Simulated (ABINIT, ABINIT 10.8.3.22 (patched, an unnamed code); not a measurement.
## KI (Fm-3m): G0W0 with ABINIT, start to end

Wanted: ground state, empty states, screening and self-energy for KI (Fm-3m).

Main program and level: ABINIT 10.8.3.22 (patched build); PBE and many-body steps on it, plane waves.

This is a report of a sequence of runs, with most program output left out.

## 1. Set-up

Symmetry: Fm-3m, No. 225, cubic system. Conventional cell: a = 7.066 Å, b = 7.066 Å, c = 7.066 Å, α = 90.00°, β = 90.00°, γ = 90.00°. Nearest to K lie 6 I at 3.53 Å. Nearest to I lie 6 K at 3.53 Å. Farther neighbours and most contacts between anions are not listed.

The cell and positions come from the Crystallography Open Database and are kept as given unless a step says otherwise. Spin-orbit coupling is left out unless a step names it.

## 2. Ground state

This step: ABINIT 10.8.3.22 (patched build); DFT, PBE, plane waves, norm-conserving pseudopotentials.

The ground-state density comes first.

run.abi

```
acell 3*1.0 Angstrom
rprim 
  0.000000000000 3.532775000000 3.532775000000
  3.532775000000 0.000000000000 3.532775000000
  3.532775000000 3.532775000000 -0.000000000000
ntypat 2
znucl 19 53
natom 2
typat 1 2
xred 
  0.000000000000 0.000000000000 0.000000000000
  0.500000000000 0.500000000000 0.500000000000
pp_dirpath "pseudos"
pseudos "K.upf, I.upf"
ecut 33
ngkpt 6 6 6
nshiftk 1
shiftk 0 0 0
kptopt 1
chksymbreak 0
nband 13
occopt 1
tolvrs 1e-10
nstep 60
prtwf 0
optforces 0
optstress 0
indata_prefix "in"
outdata_prefix "out"
tmpdata_prefix "tmp"
```

The run is started by

```sh
$ abinit run.abi > log
```

Wall time 37 s (1 MPI rank of Arm Neoverse V1, shared host); peak memory 0.1 GiB.

Numbers from this step:

- total energy: -1172.8795 eV
- gap: 3.962 eV
- k of the valence top: 0, 0, 0
- k of the conduction bottom: 0, 0, 0
- least direct gap: 3.962 eV

The gap is direct, at Γ.

## 3. Bands along the symmetry lines

Levels along a band path, at the cheap level, show where the edges lie and whether the meshes to come will hold them.

run.abi

```
acell 3*1.0 Angstrom
rprim 
  0.000000000000 3.532775000000 3.532775000000
  3.532775000000 0.000000000000 3.532775000000
  3.532775000000 3.532775000000 -0.000000000000
ntypat 2
znucl 19 53
natom 2
typat 1 2
xred 
  0.000000000000 0.000000000000 0.000000000000
  0.500000000000 0.500000000000 0.500000000000
pp_dirpath "pseudos"
pseudos "K.upf, I.upf"
ecut 33
iscf -2
irdden 1
kptopt 0
nkpt 50
kpt 
  0.00000000 0.00000000 0.00000000
  0.06250000 0.00000000 0.06250000
  0.12500000 0.00000000 0.12500000
  0.18750000 0.00000000 0.18750000
  0.25000000 0.00000000 0.25000000
  0.31250000 0.00000000 0.31250000
  0.37500000 0.00000000 0.37500000
  0.43750000 0.00000000 0.43750000
  0.50000000 0.00000000 0.50000000
  0.51562500 0.03125000 0.51562500
  0.53125000 0.06250000 0.53125000
  0.54687500 0.09375000 0.54687500
  0.56250000 0.12500000 0.56250000
  0.57812500 0.15625000 0.57812500
  0.59375000 0.18750000 0.59375000
  0.60937500 0.21875000 0.60937500
  0.62500000 0.25000000 0.62500000
  0.37500000 0.37500000 0.75000000
  0.32812500 0.32812500 0.65625000
  0.28125000 0.28125000 0.56250000
  0.23437500 0.23437500 0.46875000
  0.18750000 0.18750000 0.37500000
  0.14062500 0.14062500 0.28125000
  0.09375000 0.09375000 0.18750000
  0.04687500 0.04687500 0.09375000
  0.00000000 0.00000000 0.00000000
  0.06250000 0.06250000 0.06250000
  0.12500000 0.12500000 0.12500000
  0.18750000 0.18750000 0.18750000
  0.25000000 0.25000000 0.25000000
  0.31250000 0.31250000 0.31250000
  0.37500000 0.37500000 0.37500000
  0.43750000 0.43750000 0.43750000
  0.50000000 0.50000000 0.50000000
  0.50000000 0.46875000 0.53125000
  0.50000000 0.43750000 0.56250000
  0.50000000 0.40625000 0.59375000
  0.50000000 0.37500000 0.62500000
  0.50000000 0.34375000 0.65625000
  0.50000000 0.31250000 0.68750000
  0.50000000 0.28125000 0.71875000
  0.50000000 0.25000000 0.75000000
  0.50000000 0.21875000 0.71875000
  0.50000000 0.18750000 0.68750000
  0.50000000 0.15625000 0.65625000
  0.50000000 0.12500000 0.62500000
  0.50000000 0.09375000 0.59375000
  0.50000000 0.06250000 0.56250000
  0.50000000 0.03125000 0.53125000
  0.50000000 0.00000000 0.50000000
istwfk *1
nband 15
nbdbuf 2
tolwfr 1e-08
nstep 40
prtwf 0
prtvol 0
indata_prefix "in"
outdata_prefix "out"
tmpdata_prefix "tmp"
```

The run is started by

```sh
$ abinit run.abi > log
```

Wall time 82 s (1 MPI rank); peak memory 0.13 GiB.

This step gave:

```
gap                        : 3.962 eV
k of the valence top       : 0, 0, 0
k of the conduction bottom : 0, 0, 0
least direct gap           : 3.962 eV
```

The gap is 3.962 eV, as in the run before at this level.

Electronic bands along the path, in eV, zero at the top of the highest filled band; v1 is the highest filled band, c1 the lowest empty one:

| point | v4 | v3 | v2 | v1 | c1 | c2 | c3 | c4 |
| --- | --- | --- | --- | --- | --- | --- | --- | --- |
| Γ | -10.50 | 0.00 | 0.00 | 0.00 | 3.96 | 6.51 | 6.51 | 6.51 |
| halfway | -10.37 | -0.78 | -0.21 | -0.21 | 5.29 | 5.53 | 7.61 | 7.90 |
| X | -10.36 | -1.00 | -0.37 | -0.37 | 4.94 | 5.77 | 8.10 | 8.70 |
| halfway | -10.34 | -0.96 | -0.49 | -0.37 | 5.14 | 6.01 | 8.21 | 8.34 |
| U | -10.31 | -0.85 | -0.75 | -0.38 | 5.62 | 6.64 | 7.63 | 8.28 |
| jump to K | -10.31 | -0.85 | -0.75 | -0.38 | 5.62 | 6.64 | 7.63 | 8.28 |
| halfway | -10.33 | -0.87 | -0.30 | -0.24 | 5.54 | 6.29 | 7.21 | 7.41 |
| Γ | -10.50 | 0.00 | 0.00 | 0.00 | 3.96 | 6.51 | 6.51 | 6.51 |
| halfway | -10.36 | -0.76 | -0.18 | -0.18 | 5.06 | 6.58 | 7.12 | 7.12 |
| L | -10.23 | -1.32 | -0.34 | -0.34 | 5.52 | 7.72 | 8.16 | 8.16 |
| halfway | -10.26 | -1.10 | -0.54 | -0.39 | 6.04 | 6.86 | 7.39 | 8.28 |
| W | -10.30 | -0.73 | -0.73 | -0.60 | 6.47 | 6.47 | 6.64 | 8.19 |
| halfway | -10.33 | -0.92 | -0.49 | -0.48 | 5.36 | 6.17 | 7.89 | 8.32 |
| X | -10.36 | -1.00 | -0.37 | -0.37 | 4.94 | 5.77 | 8.10 | 8.70 |

## 4. Empty states on the mesh, 2×2×2 mesh, 165 bands

The sums over transitions need many empty states on a uniform mesh; this step solves for them.

run.abi

```
acell 3*1.0 Angstrom
rprim 
  0.000000000000 3.532775000000 3.532775000000
  3.532775000000 0.000000000000 3.532775000000
  3.532775000000 3.532775000000 -0.000000000000
ntypat 2
znucl 19 53
natom 2
typat 1 2
xred 
  0.000000000000 0.000000000000 0.000000000000
  0.500000000000 0.500000000000 0.500000000000
pp_dirpath "pseudos"
pseudos "K.upf, I.upf"
ecut 33
ngkpt 2 2 2
nshiftk 1
shiftk 0 0 0
kptopt 1
chksymbreak 0
iscf -2
irdden 1
istwfk *1
nband 165
nbdbuf 14
tolwfr 1e-09
nstep 60
prtvol 0
indata_prefix "in"
outdata_prefix "out"
tmpdata_prefix "tmp"
```

The run is started by

```sh
$ abinit run.abi > log
```

Wall time 81 s (1 MPI rank); peak memory 0.13 GiB.

This step gave:

```
gap                                                           : 3.962 eV
k of the valence top                                          : 0, 0, 0
k of the conduction bottom                                    : 0, 0, 0
least direct gap                                              : 3.962 eV
k points computed                                             : 3
lowest point of the top converged band, above the valence top : 74.9856 eV
```

On this mesh the gap is 3.962 eV.

## 5. Screening, 2×2×2 mesh, 151 bands, screening to 176.9 eV

The RPA dielectric matrix is built and inverted for each q.

This step: RPA screening on PBE, plane waves, norm-conserving pseudopotentials.

Edit run.abi of step 4 so:

```diff
@@ -20,10 +20,11 @@
 chksymbreak 0
-iscf -2
-irdden 1
 istwfk *1
-nband 165
-nbdbuf 14
-tolwfr 1e-09
-nstep 60
-prtvol 0
+occopt 1
+irdwfk 1
+optdriver 3
+nband 151
+ecuteps 6.5
+inclvkb 2
+awtr 1
+symchi 1
 indata_prefix "in"
```

The run is started by

```sh
$ abinit run.abi > log
```

It took 21 s on 1 MPI rank; peak memory 0.45 GiB.

This step gave:

- ε∞ with local fields, on this mesh, along the program's q direction: 3.204
- the same without local fields: 3.908
- plasma frequency: 15.82 eV
- plane waves in the screening matrix: 459

Local fields lower ε∞ by 18 %. On a Γ-centred mesh this coarse the value itself is usually too large, while a short band sum pulls it down.

## 6. Self-energy, 2×2×2 mesh, 151 bands, screening to 176.9 eV

The self-energy is evaluated for the states that the input lists, and the levels follow from it, in one-shot runs by the linearised quasiparticle equation.

This step: G0W0 on PBE, plane waves, norm-conserving pseudopotentials.

Edit run.abi of step 5 so:

```diff
@@ -23,8 +23,15 @@
 irdwfk 1
-optdriver 3
+optdriver 4
 nband 151
+gwcalctyp 0
+ecutsigx 33
+symsigma 1
+nkptgw 1
+kptgw 
+  0.0000000000 0.0000000000 0.0000000000
+bdgw 
+  6 12
 ecuteps 6.5
-inclvkb 2
-awtr 1
-symchi 1
+irdscr 1
+ppmodel 1
 indata_prefix "in"
```

The run is started by

```sh
$ abinit run.abi > log
```

Elapsed: 34 s, on 1 MPI rank; peak memory 0.49 GiB.

Numbers from this step:

```yaml
g0w0_gap_on_the_points_computed: 5.809 eV
starting_gap_on_the_mesh: 3.962 eV
k_of_the_valence_top: 0, 0, 0
k_of_the_conduction_bottom: 0, 0, 0
z_at_the_valence_top: 0.813
z_at_the_conduction_bottom: 0.848
least_direct_g0w0_gap_on_the_computed_points: 5.809 eV
```

The gap on the mesh goes from 3.96 eV to 5.81 eV, a correction of +1.85 eV.

Limits: finite bands, cutoff and mesh; no spin-orbit coupling; coarse k mesh. v1 is the top filled band, c1 the lowest empty one. The levels before and after the correction (eV, zero at the valence-band top of each column):

|  | conduction bottom | valence top |
| --- | --- | --- |
| Kohn-Sham | 3.96 | 0.00 |
| G0W0 | 5.81 | 0.00 |

|  | level | energy (eV) |
| --- | --- | --- |
| Kohn-Sham | Γ v3-v1 | 0.000 |
| Kohn-Sham | Γ c1 | 3.962 |
| Kohn-Sham | Γ c2-c4 | 6.505 |
| G0W0 | Γ v3-v1 | 0.000 |
| G0W0 | Γ c1 | 5.809 |
| G0W0 | Γ c2-c4 | 8.849 |

## 7. Where the time went

Times are wall times on 1 MPI rank of Arm Neoverse V1, shared host, good to a factor of about two.

| step | time | share | memory (GiB) |
| --- | --- | --- | --- |
| ground state | 37 s | 14 % | 0.1 |
| bands along the symmetry lines | 82 s | 32 % | 0.13 |
| empty states on the mesh | 81 s | 32 % | 0.13 |
| screening | 21 s | 8 % | 0.45 |
| self-energy | 34 s | 13 % | 0.49 |

## 8. Summary of results

```
PBE gap              : 3.96 eV, direct
G0W0 gap on the mesh : 5.81 eV
GW settings          : 2×2×2 mesh, 151 bands, screening to 176.9 eV, Godby-Needs plasmon pole
known limits         : not at the basis limit; no spin-orbit coupling; coarse k mesh
```

What this shows: G0W0 moves the gap on the mesh from 3.96 eV to 5.81 eV (+1.85 eV), with Z of 0.81 and 0.85 at the edges. Local fields lower the RPA ε∞ on this mesh from 3.91 to 3.20; a Γ-centred mesh this coarse tends to raise both, most where the direct gap is narrow, while a short band sum lowers them. Only 1 of the mesh's irreducible points was corrected, so a valley elsewhere could overtake. Bands and cutoff are finite, so the gap is not at the basis limit. The miss can reach some tenths of an eV and take either sign; the mesh is an error of its own. In the G0W0 run levels were corrected at 1 k point alone, so a gap called «on the mesh» is the least over those, and an edge elsewhere would be missed. The 2×2×2 mesh is coarse for this cell, which bears on the long-range parts of exchange and screening. The many-body steps are scalar-relativistic: spin-orbit coupling is not in them.

[Paths, hosts, dates, memory and timing lines, banners, echoed tables and standing remarks are left out of the program output.]

[Logs are printed without paths, hosts, clocks, repeated set-up lines and the standing remarks that a program may print on its own settings, such as how far it seeks lower states.]

[Runs of the session that timed out or met a known fault of the program may be left out.]

[Hosts, paths, dates, database ids (printed as entryN), source tags and the programs' standing remarks are cut or masked in the printed files.]

[G0W0 gaps are taken among the corrected bands and points alone; a level outside them can change the order at an edge.]

[Where the unnamed code stands beside ABINIT at settings called matched, ABINIT's density can come from a denser mesh and the files from another edition; pairs whose starting gaps differed by over 0.03 eV were left out, so agreement reads better than it is.]
